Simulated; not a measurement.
# H_i (bond centre, by O) in ZnO (P6_3mc), charge −1

One charge state (−1) of a hydrogen interstitial in ZnO (P6_3mc), run in a cell of 72 host atoms with 1 H put in.

Calculated with an electronic-structure code; plane-wave PAW DFT, r2SCAN and HSE06; relaxation and single points of a defect supercell at fixed charge in a uniform background.

### Step 1. The starting structure

The cell holds 73 atoms: 36 Zn, 36 O and 1 H. Its edges and angles: a = 9.705 Å, b = 9.705 Å, c = 10.424 Å, α = 90.0°, β = 90.0°, γ = 120.0°. It derives from ZnO (space group P6_3mc). Nearest the centre at fractional (0.500, 0.333, 0.470): H73 at 0.00 Å, O35 at 0.99 Å, Zn30 at 0.99 Å, Zn33 at 2.47 Å, O32 at 2.47 Å, O3 at 2.49 Å, Zn62 at 2.49 Å, O27 at 2.49 Å. The cell carries charge −1.

Structure file:

```xyz
73
Lattice="9.7047 0.0000 0.0000 -4.8523 8.4045 0.0000 0.0000 0.0000 10.4244" Properties=species:S:1:pos:R:3 pbc="T T T"
Zn    1.6174    0.9338    2.6083
Zn    0.0000    1.8676    0.0022
O     1.6174    0.9338    4.5862
O     0.0000    1.8676    1.9801
Zn    1.6174    0.9338    7.8205
Zn    0.0000    1.8676    5.2144
O     1.6174    0.9338    9.7984
O     0.0000    1.8676    7.1923
Zn    0.0000    3.7353    2.6083
Zn   -1.6175    4.6692    0.0022
O     0.0000    3.7353    4.5862
O    -1.6175    4.6692    1.9801
Zn    0.0000    3.7353    7.8205
Zn   -1.6175    4.6692    5.2144
O     0.0000    3.7353    9.7984
O    -1.6175    4.6692    7.1923
Zn   -1.6175    6.5369    2.6083
Zn   -3.2349    7.4707    0.0022
O    -1.6175    6.5369    4.5862
O    -3.2349    7.4707    1.9801
Zn   -1.6175    6.5369    7.8205
Zn   -3.2349    7.4707    5.2144
O    -1.6175    6.5369    9.7984
O    -3.2349    7.4707    7.1923
Zn    4.8524    0.9338    2.6083
Zn    3.2349    1.8676    0.0022
O     4.8524    0.9338    4.5862
O     3.2349    1.8676    1.9801
Zn    4.8524    0.9338    7.8205
Zn    3.2349    1.8676    5.2144
O     4.8524    0.9338    9.7984
O     3.2349    1.8676    7.1923
Zn    3.2350    3.7353    2.6083
Zn    1.6174    4.6692    0.0022
O     3.2350    3.7353    4.5862
O     1.6174    4.6692    1.9801
Zn    3.2350    3.7353    7.8205
Zn    1.6174    4.6692    5.2144
O     3.2350    3.7353    9.7984
O     1.6174    4.6692    7.1923
Zn    1.6175    6.5369    2.6083
Zn    0.0000    7.4707    0.0022
O     1.6175    6.5369    4.5862
O     0.0000    7.4707    1.9801
Zn    1.6175    6.5369    7.8205
Zn    0.0000    7.4707    5.2144
O     1.6175    6.5369    9.7984
O     0.0000    7.4707    7.1923
Zn    8.0873    0.9338    2.6083
Zn    6.4698    1.8676    0.0022
O     8.0873    0.9338    4.5862
O     6.4698    1.8676    1.9801
Zn    8.0873    0.9338    7.8205
Zn    6.4698    1.8676    5.2144
O     8.0873    0.9338    9.7984
O     6.4698    1.8676    7.1923
Zn    6.4698    3.7353    2.6083
Zn    4.8523    4.6692    0.0022
O     6.4698    3.7353    4.5862
O     4.8523    4.6692    1.9801
Zn    6.4698    3.7353    7.8205
Zn    4.8523    4.6692    5.2144
O     6.4698    3.7353    9.7984
O     4.8523    4.6692    7.1923
Zn    4.8523    6.5369    2.6083
Zn    3.2349    7.4707    0.0022
O     4.8523    6.5369    4.5862
O     3.2349    7.4707    1.9801
Zn    4.8523    6.5369    7.8205
Zn    3.2349    7.4707    5.2144
O     4.8523    6.5369    9.7984
O     3.2349    7.4707    7.1923
H     3.2349    2.8015    4.9003
```

Known beforehand: the electronic dielectric constant, (5.30, 5.30, 5.34), and the static one, (10.11, 10.11, 10.97), computed on the host (DFPT, PBEsol).

The cell's shortest repeat is 9.7 Å.

### Step 2. Relaxation, r2SCAN

Each atom starts 0.05 Å or so off its site in a random direction: a symmetric start keeps its symmetry, and would miss off-centre moves and Jahn–Teller distortions. Forces are taken at one point at (¼, ¼, ¼). The cell holds 1 electron more than the neutral one, with a uniform background that keeps it neutral on the whole.

qm1.relax/input.yaml reads:

```yaml
crystal:
  lattice:
    - [3.23489536, 0.0, 0.0]
    - [-1.61744768, 2.80150156, 0.0]
    - [0.0, 0.0, 5.21220825]
  atoms:
    - { symbol: Zn, position: [0.666667, 0.333333, 0.500418] }
    - { symbol: Zn, position: [0.333333, 0.666667, 0.000418] }
    - { symbol: O, position: [0.666667, 0.333333, 0.879892] }
    - { symbol: O, position: [0.333333, 0.666667, 0.379892] }
  supercell: [3, 3, 2]
  defects:
    - { interstitial: { symbol: H, position: [0.5, 0.333333, 0.470078] } }
total_charge: -1
basis:
  ecutwfc: 500
  xc_grid: 2
hamiltonian:
  xc: r2scan
  pseudopotentials: { kind: paw, paw: { folder: soft_1 } }
kpoints:
  mp_grid: { grid: [1, 1, 1], shift: [0.25, 0.25, 0.25] }
scf:
  occupations: { method: fixed }
  max_iter: 100
output:
  forces: true
  charged_corrections:
    epsilon: [5.3, 5.3, 5.34]
    static_epsilon: [10.11, 10.11, 10.97]
    defect_position: [0.5, 0.333333, 0.470078]
relax:
  f_tol: 0.02
  max_steps: 60
  random_displacement: { amplitude: 0.05, seed: 8940 }
checkpoint:
  write: "../qm1.relax.run"
  compress: false
  write_wavefunctions: true
  write_every: 100000
```

Command:

```bash
$ dft run input.yaml --threads 32 --pin off --max-ram 84787MiB --backend cuda --events-out ev --progress --plain --runs-dir out --max-vram 78GiB
```

Numbers of over 12 decimals in the logs are rounded to 6 here.

The log of the run:

```text
[... repeated set-up lines and file paths are left out, and long positions are rounded to six places ...]
Engine: dft, aarch64-unknown-linux-gnu
Pseudopotentials: kind: paw
Pseudopotential: Zn, paw, valence charge 12, recommended cutoff 500 eV (meta_gga), soft_1/Zn.paw
Pseudopotential: O, paw, valence charge 6, recommended cutoff 500 eV (meta_gga), soft_1/O.paw
Pseudopotential: H, paw, valence charge 1, recommended cutoff 500 eV (meta_gga), soft_1/H.paw
Functional definition: r2SCAN
  parameter k0 = 0.174
  parameter k1 = 0.065
  parameter a1 = 4.9479
  exchange = r2scan_x(k0 = k0, k1 = k1, a1 = a1)
  correlation = r2scan_c
[...]
Crystal: 73 atoms, lattice volume = 850.248 Å³
Basis set: ecut = 500 eV, 21561 PW (Γ), exchange–correlation on 144×144×160 points (8 copies of the dense FFT grid, shifted against one another)
Bands: 398, of which v1, the nominal top of the filled ones, is band 325 counted from 1 (324 counted from 0)
Symmetry: 1 space group operations
k-points: 1
Non-local potential: Zn, projectors of the file, l = 0: 2, l = 1: 2, l = 2: 3, l = 3: 1
Non-local potential: O, projectors of the file, l = 0: 2, l = 1: 2, l = 2: 1
Non-local potential: H, projectors of the file, l = 0: 2, l = 1: 1
PAW form: soft (Blöchl's): semilocal exchange-correlation on the pseudo side does not see the compensation charge
PAW frozen core: Zn, regenerated for the run's functional (the file was generated under x = pbe(κ = 0.804, μ = 0.219515), c = pbe(β = 0.066725))
PAW frozen core: O, regenerated for the run's functional (the file was generated under x = pbe(κ = 0.804, μ = 0.219515), c = pbe(β = 0.066725))
PAW one-centre angular grid: Zn, 590 points (default); XC on 160 Gauss nodes
PAW one-centre angular grid: O, 302 points (default); XC on 160 Gauss nodes
PAW one-centre angular grid: H, 302 points (default); XC on 160 Gauss nodes
Initial density: superposition of atomic densities (chi_scale 0.1, normalization cell, long waves kept (reshape's long-wave potential 0.07 eV rms))
Initial wavefunctions: pseudopotential atomic-orbital guess
[...]
Functional: x = r2scan, c = r2scan; τ floored in thin density (d = 2e-4 eV/Å³)
SCF iter   1: F=—  HF=-140231.458287 eV  |Δ(HF+E_count)|=         —  Δρ=1.17e-1  dr2=6.15e1  dr2_τ=1.65e0  Hψ=1663
preconditioner: auto → Resta (q_TF=auto, 2.609 Å⁻¹)  ε∞=5.8  [insulator: Δε(μ)=0.843 eV  Ē_g=14.887 eV  n_scr=242 (ndim 8)  ℏωp=32.5 eV  f_vac=0.000  ε∞_Penn≈5.8]
SCF iter   2: F=—  HF=-140217.286045 eV  |Δ(HF+E_count)|=    1.42e1  Δρ=2.93e-2  dr2=5.99e0  dr2_τ=3.05e-1  Hψ=1016
[...]
SCF iter  10: F=-140216.875728 eV  HF=-140216.875732 eV  |Δ(HF+E_count)|=   9.17e-7  Δρ=3.45e-5  dr2=8.25e-6  dr2_τ=7.77e-7  Hψ=1666
SCF 1 converged in 10 iterations: F = -140216.875728 eV  dr2 = 8.25e-6
  greatest PAW one-centre occupation: 0.989 electrons in one spin orbital (limit 2), on the Zn atom at site 29 (counted from 0), in its partial waves of l = 2
relax step   1: F+E_penalty+E_count = -140216.87572795 eV  Δ(F+E_penalty+E_count) = +0.000e0 eV  max|allowed force component| = 2.096e1 eV/Å  Δτ_max = 0.0000 Å  (10 SCF iters, dr2 threshold 1.00e-5 eV, accepted)
[... the SCF cycles and remarks between the steps are left out from here to the last step ...]
relax step   2: F+E_penalty+E_count = -140220.02002684 eV  Δ(F+E_penalty+E_count) = -3.144e0 eV  max|allowed force component| = 1.017e1 eV/Å  Δτ_max = 0.1034 Å  (6 SCF iters, dr2 threshold 1.00e-4 eV, accepted)
relax step   3: F+E_penalty+E_count = -140221.56076380 eV  Δ(F+E_penalty+E_count) = -1.541e0 eV  max|allowed force component| = 5.449e0 eV/Å  Δτ_max = 0.2000 Å  (8 SCF iters, dr2 threshold 1.00e-4 eV, accepted)
relax step   4: F+E_penalty+E_count = -140222.27716386 eV  Δ(F+E_penalty+E_count) = -7.164e-1 eV  max|allowed force component| = 2.568e0 eV/Å  Δτ_max = 0.2000 Å  (6 SCF iters, dr2 threshold 1.00e-4 eV, accepted)
relax step   5: F+E_penalty+E_count = -140222.59765792 eV  Δ(F+E_penalty+E_count) = -3.205e-1 eV  max|allowed force component| = 4.348e-1 eV/Å  Δτ_max = 0.1825 Å  (6 SCF iters, dr2 threshold 1.00e-4 eV, accepted)
relax step   6: F+E_penalty+E_count = -140222.68327125 eV  Δ(F+E_penalty+E_count) = -8.561e-2 eV  max|allowed force component| = 2.767e-1 eV/Å  Δτ_max = 0.2000 Å  (8 SCF iters, dr2 threshold 1.18e-5 eV, accepted)
relax step   7: F+E_penalty+E_count = -140222.70966649 eV  Δ(F+E_penalty+E_count) = -2.640e-2 eV  max|allowed force component| = 2.522e-1 eV/Å  Δτ_max = 0.1930 Å  (8 SCF iters, dr2 threshold 4.79e-6 eV, accepted)
relax step   8: F+E_penalty+E_count = -140222.70290187 eV  Δ(F+E_penalty+E_count) = +6.765e-3 eV  max|allowed force component| = 3.170e-1 eV/Å  Δτ_max = 0.1253 Å  (7 SCF iters, dr2 threshold 2.58e-5 eV, rejected (line search))
relax step   9: F+E_penalty+E_count = -140222.72456469 eV  Δ(F+E_penalty+E_count) = -1.490e-2 eV  max|allowed force component| = 2.031e-1 eV/Å  Δτ_max = 0.0626 Å  (9 SCF iters, accepted)
relax step  10: F+E_penalty+E_count = -140222.72151319 eV  Δ(F+E_penalty+E_count) = +3.051e-3 eV  max|allowed force component| = 5.986e-1 eV/Å  Δτ_max = 0.0218 Å  (4 SCF iters, dr2 threshold 2.68e-5 eV, rejected (line search))
[...]
SCF iter   1: F=—  HF=-140222.722245 eV  |Δ(HF+E_count)|=         —  Δρ=6.35e-4  dr2=1.73e-3  dr2_τ=4.73e-3  Hψ=1226
[...]
SCF iter   7: F=-140222.725655 eV  HF=-140222.725655 eV  |Δ(HF+E_count)|=   6.93e-9  Δρ=1.27e-6  dr2=2.05e-8  dr2_τ=7.96e-10  Hψ=1341
SCF 11 converged in 7 iterations: F = -140222.725655 eV  dr2 = 2.05e-8
relax step  11: F+E_penalty+E_count = -140222.72565546 eV  Δ(F+E_penalty+E_count) = -1.091e-3 eV  max|allowed force component| = 1.132e-2 eV/Å  Δτ_max = 0.0105 Å  (7 SCF iters, accepted)
[...]
NSCF: frozen V_eff on 1 k-points
the band table was solved once a step of the walk had ended and its energy, with any forces and stress, was formed, with the checks that follow a solve (1897 applications of the Hamiltonian). They found nothing against the state; [...]
[...]
iter 1 solved again at ethr=3.34e-12 eV; its pass at ethr=3.10e-3 eV (dr2=2.17e-8 eV) is discarded
SCF iter   1: F=—  HF=-140222.725655 eV  |Δ(HF+E_count)|=         —  Δρ=1.27e-6  dr2=2.04e-8  dr2_τ=7.95e-10  Hψ=1430
[...]
SCF iter   2: F=-140222.725655 eV  HF=-140222.725655 eV  |Δ(HF+E_count)|=  4.07e-10  Δρ=7.80e-7  dr2=9.79e-9  dr2_τ=1.34e-10  Hψ=1052
SCF 12 converged in 2 iterations: F = -140222.725655 eV  dr2 = 9.79e-9
[...]
NSCF: frozen V_eff on 1 k-points
the band table was solved once a step of the walk had ended and its energy, with any forces and stress, was formed, with the checks that follow a solve (1516 applications of the Hamiltonian). They found nothing against the state; [...]
SCF converged after 2 iterations
Free energy (F): -140222.725655 eV
Harris-Foulkes:  -140222.725655 eV  (|F-HF|=2.07e-9)
Internal energy: -140222.725655 eV  (E = F + TS)
E sigma→0 (E₀):  -140222.725655 eV
Fermi energy:    9.462857 eV
--- Per-component energies (eV) ---
  E_band       = 861.348539
  E_kinetic    = 11382.293713
  E_local      = -80249.939686  (includes V_loc(G=0)·N_el)
  E_nonlocal   = 31813.672284
  E_hartree    = 30287.418664
  E_xc         = -5068.385847
  E_vxc        = -5519.782567  (∫ρ·V_xc dr)
  E_paw        = -75005.761846  (= ΣΔE_a)
  E_vpaw       = -17464.930269  (= ΣTr[D̂ρ^β])
  E_aug_tail   = 0.011606  (compensation charges beyond the density's cutoff)
  E_vtau       = 325.187715  (kinetic-family band-sum trace: ∫τ·v_τ [+ j·A + Jᵃ·Aᵃ] dr)
  E_ewald      = -53374.310456
  E_core_change = -7.724088  (= ΣΔE_core)
  E_smearing   = -0.000000  (= −TS)
  E_closure    = 0.000000  (closes the sum)
  E_deformation_potential = -14.165287  (in the stress; not in F)
  Σ components = -140222.725655   (vs F -140222.725655, Δ=0.00e0)
--- Forces (eV/Å), atoms counted from 1 ---
  atom   1  Zn    -0.00017208    -0.00075137    -0.00284442
  atom   2  Zn    -0.00112963     0.00182483    -0.00053748
  atom   3  O      0.00456613    -0.00158716     0.00553687
  [... 3 atoms left out ...]
  [... 67 more lines of this table ...]
  max |Σ_I F_I| component: 3.24e-3 eV/Å
--- Charged-cell corrections in eV (Makov–Payne, q = -1.000 e, ε = [10.110, 10.110, 10.970]) ---
  F (periodic)     = -140222.725655  (uncorrected; the corrections below are reported, never added to it)
  E_corr1          = +0.208502  (monopole, q²α_M/2ε̄L, of the cell on which ε is isotropic)
  F Makov-Payne    = -140222.517153  (F + E_corr1; no measured alignment; for a localised charge, not one spread in a band: unchecked)
  no potential alignment in this run, which stands beside a crystal: run the host's input off dft write-host-input, and read the two finished runs by dft place-levels (neither reads a slab, a wire or a sheet, whose cell leaves a vacuum)
--- Band table (eV) ---
  k-point 0: bands = ["-14.0625", "-12.1129", "-12.0015", "-11.9578", "-11.8974", "-11.8354", "-11.7928", "-11.7432", "-11.7050", [... rest cut ...]
--- Relaxed structure (11 steps of the walk, 9 accepted, 0 SCFs on fresh bases) ---
  F+E_penalty+E_count = -140222.72565546 eV   max|allowed force component| = 1.132e-2 eV/Å
  atoms:
    - { symbol: Zn, position: [0.225067, 0.114147, 0.249445] }
    - { symbol: Zn, position: [0.111057, 0.223879, 0.002550] }
    - { symbol: O, position: [0.219294, 0.107578, 0.440085] }
    [... 3 atoms left out ...]
  [... 67 more lines of this table ...]
```

Wall time 13 s (1 × NVIDIA GB200 with 32 threads of Arm Neoverse V2, shared host); peak memory 1.6 GiB; 38 s of CPU time.

Step by step:

```csv
step,energy less that of the first step (eV),largest force component (eV/Å)
1,0.0000,20.9552
2,-3.1443,10.1683
3,-4.6850,5.4491
4,-5.4014,2.5684
5,-5.7219,0.4348
6,-5.8075,0.2767
7,-5.8339,0.2522
8,-5.8272,0.3170
9,-5.8488,0.2031
10,-5.8458,0.5986
11,-5.8499,0.0113
```

Relaxation steps 8, 10 were tried and not accepted.

The atoms that moved most (Å, from the sites as typed, ahead of the random displacement, the mean shift of all atoms taken out):

```csv
atom,dx,dy,dz,length
Zn30,-0.002,-0.664,0.305,0.730
H73,0.018,0.177,-0.323,0.369
O35,0.012,0.203,-0.138,0.246
Zn33,-0.001,0.080,-0.223,0.237
O32,-0.007,-0.041,0.118,0.125
Zn5,-0.064,-0.020,0.082,0.106
Zn62,0.090,0.042,0.035,0.105
Zn29,0.053,-0.021,0.080,0.099
```

The largest force component ends at 0.0113 eV/Å, within the tolerance of 0.02 eV/Å. The energy fell by 5.85 eV, counted from the randomly displaced start.

Neighbours of H73 at the end:

```csv
atom,distance (Å)
O35,0.968
Zn30,2.009
Zn33,2.347
Zn62,2.512
Zn38,2.519
O27,2.632
O3,2.655
O28,2.798
```

### Step 3. Single point on the relaxed structure

The relaxed structure is kept and the sampling changed to a 2×2×2 shifted mesh. This run also reports how far each state near the gap is spread.

The sampling is now a 2×2×2 shifted mesh.

qm1.semi/input.yaml reads:

```yaml
crystal:
  checkpoint: "../qm1.relax.run"
  host: checkpoint
total_charge: -1
basis:
  ecutwfc: 500
  xc_grid: 2
hamiltonian:
  xc: r2scan
  pseudopotentials: { kind: paw, paw: { folder: soft_1 } }
kpoints:
  mp_grid: { grid: [2, 2, 2], shift: [0.5, 0.5, 0.5] }
scf:
  occupations: { method: fixed }
  max_iter: 100
output:
  forces: true
  charged_corrections:
    epsilon: [5.3, 5.3, 5.34]
    static_epsilon: [10.11, 10.11, 10.97]
    defect_position: [0.5, 0.333333, 0.470078]
  eigenvalues: true
  eigenstates: { localisation: true }
checkpoint:
  read: "../qm1.relax.run"
  write: "../qm1.semi.run"
  compress: false
  write_wavefunctions: false
  write_every: 100000
```

The log of the run:

```text
[...]
crystal.checkpoint: the structure is that of <dir>, a `relax` run, at its step 11: its result, under r2scan at a charge of -1 e; 73 atoms read, 0 with a starting moment; crystal.structure_sha256 for this input is
[...]
device memory: the entry about to start is reckoned to put 15.0 GiB on a device that reports 173.4 GiB free (of which the cap on the GPU budget leaves the run 78.0 GiB)
GPU FFT provider: cuFFT
GPU libraries: cuBLAS 13.8.1, cuFFT 12.4.0, cuSOLVER 12.3.2
GPU matrix products: emulated (plane waves: as basis.precision tells), large ones in fixed point in workspaces of 1.00 GiB
Crystal: 73 atoms, lattice volume = 850.248 Å³
Basis set: ecut = 500 eV, 21561 PW (Γ), exchange–correlation on 144×144×160 points (8 copies of the dense FFT grid, shifted against one another)
Bands: 398, of which v1, the nominal top of the filled ones, is band 325 counted from 1 (324 counted from 0)
Symmetry: 1 space group operations
[...]
k-points: 4 of 8 (time reversal used)
[...]
Stability of the state it starts from, as read at its close in the unpolarized treatment: not read negative (Ritz values of 1 − χ₀K, real part plus size of imaginary part, from 1.1 to 1.1, by its mixing steps under no symmetry)
[...]
GPU buffer pool allocated for 414720 grid points (all kernels)
GPU transforms: local potential and band sums: pruned to the plane-wave sphere, on 72×72×80
[...]
SCF iter   8: F=-140222.760732 eV  HF=-140222.760732 eV  |Δ(HF+E_count)|=   1.29e-8  Δρ=1.59e-6  dr2=1.79e-8  dr2_τ=5.22e-10  Hψ=9998
SCF 1 converged in 8 iterations: F = -140222.760732 eV  dr2 = 1.79e-8
[...]
SCF converged after 8 iterations
Free energy (F): -140222.760732 eV
[...]
Internal energy: -140222.760732 eV  (E = F + TS)
E sigma→0 (E₀):  -140222.760732 eV
Fermi energy:    9.465492 eV
[...]
--- Forces (eV/Å), atoms counted from 1 ---
  atom   1  Zn    -0.01722885    -0.00515837    -0.01984883
  atom   2  Zn     0.00174541    -0.00386952     0.00472823
  atom   3  O      0.03830047     0.01441551     0.01774684
  [... 3 atoms left out ...]
  [... 67 more lines of this table ...]
  max |Σ_I F_I| component: 3.17e-3 eV/Å
[...]
F Makov-Payne    = n/a  (the rows are of the electrons' constant alone; dft place-levels tells what screens the charge)
[...]
--- Band table (eV) ---
[...]
```

Wall time 4 s (1 × NVIDIA GB200 with 32 threads); peak memory 1.7 GiB; 28 s of CPU time.

Under r2SCAN at a 2×2×2 shifted mesh the largest force component on this structure is 0.07 eV/Å.

From eigenstates.tsv, first k-point; energies on the run's zero. The participation number counts the atoms that a state is spread over, of 73; bands count from 0.

```csv
spin,band,energy (eV),occupation,participation,largest share on,share
both,319,6.534,2.00,49.4,O44,0.03
both,320,6.542,2.00,52.4,O44,0.04
both,321,6.549,2.00,54.7,O31,0.04
both,322,6.679,2.00,57.9,O51,0.03
both,323,6.760,2.00,54.7,O23,0.03
both,324,9.466,2.00,69.4,Zn30,0.03
both,325,10.259,0.00,51.1,Zn30,0.06
both,326,10.415,0.00,59.8,Zn45,0.03
both,327,10.628,0.00,68.4,H73,0.02
both,328,11.227,0.00,55.4,Zn30,0.03
both,329,11.342,0.00,58.8,O55,0.03
```

Under r2SCAN at the first k-point of a 2×2×2 shifted mesh, the highest filled state is spread over 69 of 73 atoms, and the lowest empty one, 0.79 eV above it, is spread over 51 of 73 atoms.

[end of part 1 of 2]

[Logs are printed without paths, hosts, clocks, repeated set-up lines and the standing remarks that a program may print on its own settings, such as how far it seeks lower states.]

[Hosts, paths, dates, database ids (printed as entryN), source tags and the programs' standing remarks are cut or masked in the printed files.]

[A defect's name tells the site on which it was built; relaxed atoms can leave that site.]

[For some hosts the program warned that the k-mesh of the response run may be too coarse for force constants and the static dielectric constant; such warnings are not shown here.]
